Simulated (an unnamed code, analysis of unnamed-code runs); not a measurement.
# How often does B try the jump in GaBO3 (R-3c)?

Aim: the prefactor of a hop in GaBO3 (R-3c) (V_B hop (3.5 Å), charge −3) from the modes of the moving atom at the start and at the top of a path found beforehand. Model: a cell of 80 host atoms with 1 B taken out.

Program: the unnamed code. Level of theory: plane-wave PAW DFT, PBEsol; finite-difference force constants of the moving atom alone. Results are calculated unless marked as measured.

### 1. Starting point

The cell holds 79 atoms: 16 Ga, 15 B and 48 O. Cell: a = 10.832 Å, b = 10.832 Å, c = 10.832 Å, α = 50.1°, β = 50.1°, γ = 50.1°. It derives from GaBO3 (space group R-3c). Nearest the centre at fractional (0.500, 0.500, 0.250): O46 at 1.41 Å, O28 at 1.42 Å, B4 at 1.78 Å, Ga41 at 2.19 Å, Ga21 at 2.23 Å, O50 at 2.29 Å, O25 at 2.36 Å, O27 at 2.44 Å. The cell carries charge −3.

The cell's shortest repeat is 9.2 Å.

### 2. Vibrations of the moving atom at the start point

Harmonic transition-state theory takes the prefactor from the modes at the minimum and at the top. Only the moving atom is displaced, by 0.02 Å, which takes six displaced runs and a reference; the host's atoms are held.

qm3.start.modes/input.yaml

```yaml
crystal:
  lattice:
    - [4.58490471, 2.64709597, 9.44984594]
    - [-4.58490471, 2.64709597, 9.44984594]
    - [0.0, -5.29419194, 9.44984594]
  atoms:
    - { symbol: Ga, position: [0.24886866, 0.25137487, 0.24693342] }
    - { symbol: Ga, position: [-0.00150402, 0.00098488, 0.00301216] }
    - { symbol: B, position: [0.12094492, 0.12892131, 0.12497263] }
    - { symbol: B, position: [0.37581814, 0.37398944, 0.37449859] }
    - { symbol: O, position: [0.47439494, 0.27582306, 0.12369574] }
    - { symbol: O, position: [0.12480892, 0.47461715, 0.2754219] }
    - { symbol: O, position: [0.27520312, 0.12504719, 0.47457087] }
    - { symbol: O, position: [0.37516476, 0.02903391, 0.22659572] }
    - { symbol: O, position: [0.2215488, 0.37780521, 0.02359946] }
    - { symbol: O, position: [0.02488788, 0.22463459, 0.37533057] }
    - { symbol: Ga, position: [0.25058943, 0.25082108, 0.75072283] }
    - { symbol: Ga, position: [-0.00095249, -0.00071241, 0.49920549] }
    - { symbol: B, position: [0.12479738, 0.12505901, 0.62497186] }
    - { symbol: B, position: [0.37358136, 0.37387199, 0.87376248] }
    - { symbol: O, position: [0.47282605, 0.26850359, 0.63200379] }
    - { symbol: O, position: [0.13184455, 0.47306007, 0.76841707] }
    - { symbol: O, position: [0.26826275, 0.13207575, 0.9729784] }
    - { symbol: O, position: [0.37444267, 0.02547257, 0.72487149] }
    - { symbol: O, position: [0.2247187, 0.37469058, 0.52539322] }
    - { symbol: O, position: [0.02523685, 0.22495674, 0.8746174] }
    - { symbol: Ga, position: [0.26554551, 0.75139154, 0.24251108] }
    - { symbol: Ga, position: [-0.01593489, 0.5075356, -0.00136565] }
    - { symbol: B, position: [0.12479992, 0.6255252, 0.12452182] }
    - { symbol: B, position: [0.37527964, 0.87611436, 0.37398183] }
    - { symbol: O, position: [0.45513583, 0.79470609, 0.12505277] }
    - { symbol: O, position: [0.11776253, 0.9816147, 0.27697048] }
    - { symbol: O, position: [0.27803123, 0.62503747, 0.47174945] }
    - { symbol: O, position: [0.37230888, 0.52353334, 0.22436872] }
    - { symbol: O, position: [0.22083961, 0.87471264, 0.02336415] }
    - { symbol: O, position: [0.02806261, 0.72642126, 0.37222849] }
    - { symbol: Ga, position: [0.25109556, 0.7470221, 0.74906075] }
    - { symbol: Ga, position: [0.00072477, 0.50308589, 0.49867593] }
    - { symbol: B, position: [0.12868457, 0.62504524, 0.62109947] }
    - { symbol: B, position: [0.37375044, 0.87457728, 0.87597406] }
    - { symbol: O, position: [0.47435083, 0.77550728, 0.62498593] }
    - { symbol: O, position: [0.12478619, 0.97465715, 0.77538454] }
    - { symbol: O, position: [0.27555977, 0.62377103, 0.97458396] }
    - { symbol: O, position: [0.3775281, 0.52370173, 0.72172681] }
    - { symbol: O, position: [0.22437753, 0.87539458, 0.52507667] }
    - { symbol: O, position: [0.02875759, 0.72668454, 0.87534032] }
    - { symbol: Ga, position: [0.74236642, 0.26576477, 0.25132189] }
    - { symbol: Ga, position: [0.49845274, -0.01567182, 0.00744957] }
    - { symbol: B, position: [0.62433599, 0.12506452, 0.12543633] }
    - { symbol: B, position: [0.87379408, 0.37554188, 0.37602434] }
    - { symbol: O, position: [0.97160283, 0.27827352, 0.12496093] }
    - { symbol: O, position: [0.62487281, 0.45535782, 0.29464267] }
    - { symbol: O, position: [0.77680786, 0.1179987, 0.48155128] }
    - { symbol: O, position: [0.87207586, 0.02829217, 0.22635057] }
    - { symbol: O, position: [0.72420827, 0.37253041, 0.02346812] }
    - { symbol: O, position: [0.52320761, 0.22107603, 0.37462758] }
    - { symbol: Ga, position: [0.74675022, 0.24913801, 0.75128116] }
    - { symbol: Ga, position: [0.50284673, -0.00125543, 0.50089431] }
    - { symbol: B, position: [0.62480995, 0.12117338, 0.62885633] }
    - { symbol: B, position: [0.874337, 0.37605656, 0.87392716] }
    - { symbol: O, position: [0.97439349, 0.27546667, 0.62497484] }
    - { symbol: O, position: [0.62350591, 0.47466729, 0.77573913] }
    - { symbol: O, position: [0.77523288, 0.12506813, 0.97452965] }
    - { symbol: O, position: [0.87514166, 0.02516066, 0.72455253] }
    - { symbol: O, position: [0.72640579, 0.37543212, 0.52894145] }
    - { symbol: O, position: [0.52341228, 0.22183419, 0.87771184] }
    - { symbol: Ga, position: [0.74819241, 0.74845524, 0.24837052] }
    - { symbol: Ga, position: [0.50142065, 0.50166242, 0.00158342] }
    - { symbol: B, position: [0.87602703, 0.87625131, 0.37617936] }
    - { symbol: O, position: [0.97403957, 0.77546437, 0.12627222] }
    - { symbol: O, position: [0.62609718, 0.97430027, 0.27537141] }
    - { symbol: O, position: [0.77519302, 0.62636266, 0.47421817] }
    - { symbol: O, position: [0.87734613, 0.52567208, 0.22648234] }
    - { symbol: O, position: [0.72629715, 0.87759226, 0.02558479] }
    - { symbol: O, position: [0.52541534, 0.72656991, 0.3775134] }
    - { symbol: Ga, position: [0.75116415, 0.7425875, 0.76569896] }
    - { symbol: Ga, position: [0.50727145, 0.49873716, 0.48422107] }
    - { symbol: B, position: [0.62525767, 0.62460699, 0.62497889] }
    - { symbol: B, position: [0.87584242, 0.87406807, 0.87545382] }
    - { symbol: O, position: [0.98137634, 0.77704184, 0.61792734] }
    - { symbol: O, position: [0.62478234, 0.97182486, 0.77820723] }
    - { symbol: O, position: [0.79446639, 0.62506335, 0.95531166] }
    - { symbol: O, position: [0.8744634, 0.52344335, 0.72100905] }
    - { symbol: O, position: [0.72619536, 0.87230252, 0.52821478] }
    - { symbol: O, position: [0.5232959, 0.72444873, 0.87247299] }
  symmetry: { detect: false }
total_charge: -3
basis:
  ecutwfc: 420
  xc_grid: 2
hamiltonian:
  xc: pbesol
kpoints:
  mp_grid: { grid: [1, 1, 1], shift: [0.25, 0.25, 0.25] }
scf:
  occupations: { method: fixed }
  max_iter: 100
phonons:
  supercell: [1, 1, 1]
  displaced_sites: [3]
  amplitude: 0.02
```

Launch:

```bash
dft run input.yaml --threads 32 --pin off --max-ram 84787MiB --backend cuda --events-out ev --progress --plain --runs-dir out --max-vram 78GiB
```

Numbers of over 12 decimals in the logs are rounded to 6 here.

What it wrote:

```text
Engine: dft, aarch64-unknown-linux-gnu
[...]
Pseudopotential: Ga, paw, valence charge 13, recommended cutoff 420 eV (normal), Ga.paw
Pseudopotential: B, paw, valence charge 3, recommended cutoff 420 eV (normal), B.paw
Pseudopotential: O, paw, valence charge 6, recommended cutoff 420 eV (normal), O.paw
Functional definition: PBEsol
[...]
Crystal: 79 atoms, lattice volume = 688.139 Å³
Basis set: ecut = 420 eV, 13447 PW (Γ), exchange–correlation on 150×150×150 points (8 copies of the dense FFT grid, shifted against one another)
Bands: 351, of which v1, the nominal top of the filled ones, is band 272 counted from 1 (271 counted from 0)
[...]
k-points: 1
[...]
Functional: x = pbesol(κ = 0.804, μ = 0.123457), c = pbesol(β = 0.046)
[...]
SCF iter   2: F=—  HF=-89117.715466 eV  |F-HF|=—  |Δ(HF+E_count)|=    1.41e0  Δρ=8.44e-3  dr2=4.41e-1  ethr=8.04e-4  ⟨swp⟩=2.0  Hψ=625  notcnv=0  defer=77
[...]
SCF 1 converged in 12 iterations: F = -89117.515393 eV  dr2 = 8.73e-10
[...]
SCF iter   2: F=—  HF=-89117.505084 eV  |F-HF|=—  |Δ(HF+E_count)|=   1.11e-4  Δρ=4.18e-4  dr2=7.69e-4  ethr=5.87e-7  ⟨swp⟩=2.0  Hψ=544  notcnv=0  defer=70
[...]
SCF iter  10: F=-89117.505204 eV  HF=-89117.505204 eV  |F-HF|=2.91e-11  |Δ(HF+E_count)|=  5.82e-11  Δρ=1.16e-7  dr2=7.06e-11  ethr=1.00e-12  ⟨swp⟩=4.0  Hψ=1123  notcnv=0
[...]
SCF 3 converged in 7 iterations: F = -89117.505611 eV  dr2 = 5.92e-11
[...]
SCF 4 converged in 10 iterations: F = -89117.505534 eV  dr2 = 6.43e-11
[...]
SCF 7 converged in 7 iterations: F = -89117.512890 eV  dr2 = 3.42e-11
SCF converged after 12 iterations
[...]
--- Band table (eV) ---
[...]
--- Phonons: 6 displaced members + reference (amplitude 0.02 Å, Σ member SCF iterations 50) ---
  symmetry images taken by strict's conditions (phonons.symmetry_images: auto; settled by no image being taken that strict refuses)
  force constants formed among 1 of 79 sites (B 3); the other 78 at rest. The modes move the named sites alone.
  the frequencies, the zero-point energy and the sums are of the block with the acoustic sum rule laid on its rows. Row sums over every site: 1.7e-4 eV/Å² at the most
  transpose residual: 2.2e-3 eV/Å²
  largest component of a force at the reference: 4.7e-3 eV/Å on a named site, 1.7e-2 eV/Å on a site at rest
  frequencies among the named sites at Γ of the cell (cm⁻¹): 569.79 1103.34 1129.97
  unstable modes among the named sites: 0
  frequencies as built, with no sum rule (cm⁻¹): 569.79 1103.34 1129.97
  zero-point energy: 0.173770 eV/cell   skipped modes (ω ≤ 0): 0
  not written: the harmonic force-constant file, the file of eigenvectors (these modes' are written with the force constants), the density of states and the dispersion, which are of every site
[...]
```

Run time: 3.5 s. Hardware: 1 × NVIDIA GB200 with 32 threads of Arm Neoverse V2, shared host; peak memory 1.6 GiB; 14 s of CPU time.

Reading the cycles: dr2 is the Hartree energy of the density residual (eV), the measure of convergence; HF is the Harris–Foulkes estimate of the energy, which meets the free energy F at convergence.

Numbers from this step:

| Property | Result |
| --- | --- |
| free energy | -89117.5154 eV |
| frequencies of moving atom | 569.8, 1103, 1130 cm⁻¹ (negative: imaginary) |

The three modes are 570, 1103 and 1130 cm⁻¹: all real, a minimum for this atom with the others held.

### 3. Vibrations of the moving atom at the top of the path

The same at the top, where the mode along the path should be imaginary.

qm3.top.modes/input.yaml

```yaml
crystal:
  lattice:
    - [4.58490471, 2.64709597, 9.44984594]
    - [-4.58490471, 2.64709597, 9.44984594]
    - [0.0, -5.29419194, 9.44984594]
  atoms:
    - { symbol: Ga, position: [0.25052032, 0.25137776, 0.24912544] }
    - { symbol: Ga, position: [0.000755, 0.00023671, -0.00409186] }
[... 1 atom line left out ...]
    - { symbol: B, position: [0.50048406, 0.50016647, 0.24897165] }
[... 14 atom lines left out ...]
    - { symbol: O, position: [0.21289002, 0.36611727, 0.54312462] }
[... 1 atom line left out ...]
    - { symbol: Ga, position: [0.23786921, 0.78014634, 0.23945467] }
[... 3 atom lines left out ...]
    - { symbol: O, position: [0.44665331, 0.79138908, 0.13237647] }
[... 1 atom line left out ...]
    - { symbol: O, position: [0.28125037, 0.62563032, 0.47067301] }
    - { symbol: O, position: [0.38693609, 0.54865593, 0.20323373] }
[... 12 atom lines left out ...]
    - { symbol: Ga, position: [0.76208872, 0.21991288, 0.2600852] }
[... 4 atom lines left out ...]
    - { symbol: O, position: [0.61302527, 0.45180759, 0.29588311] }
[... 2 atom lines left out ...]
    - { symbol: O, position: [0.71835065, 0.3749448, 0.02872475] }
    - { symbol: O, position: [0.55322096, 0.20900602, 0.36679919] }
[... 11 atom lines left out ...]
    - { symbol: Ga, position: [0.5033949, 0.49985057, -0.00708779] }
[... 8 atom lines left out ...]
    - { symbol: Ga, position: [0.49628474, 0.50063081, 0.50622848] }
[... 7 atom lines left out ...]
    - { symbol: O, position: [0.52469177, 0.72426984, 0.86799362] }
  symmetry: { detect: false }
total_charge: -3
basis:
  ecutwfc: 420
  xc_grid: 2
hamiltonian:
  xc: pbesol
kpoints:
  mp_grid: { grid: [1, 1, 1], shift: [0.25, 0.25, 0.25] }
scf:
  occupations: { method: fixed }
  max_iter: 100
phonons:
  supercell: [1, 1, 1]
  displaced_sites: [3]
  amplitude: 0.02
```

What it wrote:

```text
[...]
Crystal: 79 atoms, lattice volume = 688.139 Å³
Basis set: ecut = 420 eV, 13447 PW (Γ), exchange–correlation on 150×150×150 points (8 copies of the dense FFT grid, shifted against one another)
Bands: 351, of which v1, the nominal top of the filled ones, is band 272 counted from 1 (271 counted from 0)
[...]
k-points: 1
[...]
SCF iter   2: F=—  HF=-89114.589085 eV  |F-HF|=—  |Δ(HF+E_count)|=    1.28e0  Δρ=7.77e-3  dr2=3.44e-1  ethr=7.04e-4  ⟨swp⟩=2.0  Hψ=630  notcnv=0  defer=77
[...]
SCF 1 converged in 12 iterations: F = -89114.430688 eV  dr2 = 8.83e-10
[...]
SCF iter   2: F=—  HF=-89114.423032 eV  |F-HF|=—  |Δ(HF+E_count)|=   1.08e-4  Δρ=4.53e-4  dr2=7.25e-4  ethr=6.32e-7  ⟨swp⟩=2.0  Hψ=552  notcnv=0  defer=72
[...]
SCF iter  10: F=-89114.423103 eV  HF=-89114.423103 eV  |F-HF|=5.82e-11  |Δ(HF+E_count)|=  1.16e-10  Δρ=1.14e-7  dr2=6.32e-11  ethr=1.00e-12  ⟨swp⟩=4.0  Hψ=1083  notcnv=0
[...]
SCF 3 converged in 7 iterations: F = -89114.423573 eV  dr2 = 4.51e-11
[...]
SCF 6 converged in 11 iterations: F = -89114.417392 eV  dr2 = 5.38e-12
[...]
SCF 7 converged in 7 iterations: F = -89114.417169 eV  dr2 = 7.59e-11
SCF converged after 12 iterations
[...]
--- Band table (eV) ---
[...]
transpose residual: 4.0e-2 eV/Å²
[...]
frequencies among the named sites at Γ of the cell (cm⁻¹): -346.05 370.73 1612.73
  unstable modes among the named sites: 1
  frequencies as built, with no sum rule (cm⁻¹): -346.05 370.72 1612.73
  zero-point energy: 0.122958 eV/cell   skipped modes (ω ≤ 0): 1, of them read as no rigid motion or as one in doubt: 1 (1.000e0 modes/cell left out, lowest -346.05 cm⁻¹)
[...]
```

It took 3.1 s on 1 × NVIDIA GB200 with 32 threads; peak memory 1.5 GiB.

Numbers from this step:

```
free energy                : -89114.4307 eV
frequencies of moving atom : -346.0, 370.7, 1613 cm⁻¹ (negative: imaginary)
```

The three modes are 346i, 371 and 1613 cm⁻¹: one imaginary, a saddle of first order for this atom with the others held.

### 4. Attempt frequency and hop rate

Analysis of the runs above: harmonic transition-state theory from the moving atom's modes alone (Vineyard), PBEsol.

It gives:

- attempt frequency: 35.62 THz

The hop rate by temperature:

| temperature (K) | hop rate (1/s) |
| --- | --- |
| 200 | 6.6e-65 |
| 300 | 5.4e-39 |
| 400 | 4.9e-26 |
| 600 | 4.4e-13 |
| 800 | 1.3e-6 |
| 1000 | 0.0101 |

### 5. Outcome

```
attempt frequency (attempt frequency and hop rate) : 35.6 THz
```

The attempt frequency, the product of the three frequencies at the start over that of the two real ones at the top (Vineyard), is 35.6 THz. With the barrier of 3.08 eV it gives 4.4e-13 hops a second at 600 K along this one path; equivalent neighbouring sites multiply that. The host's atoms were held, though they move along the path too, so the prefactor is rough. What this leaves open: one k-point off the zone centre stands for the whole zone.

[Logs are printed without paths, hosts, clocks, repeated set-up lines and the standing remarks that a program may print on its own settings, such as how far it seeks lower states.]

[Hosts, paths, dates, database ids (printed as entryN), source tags and the programs' standing remarks are cut or masked in the printed files.]
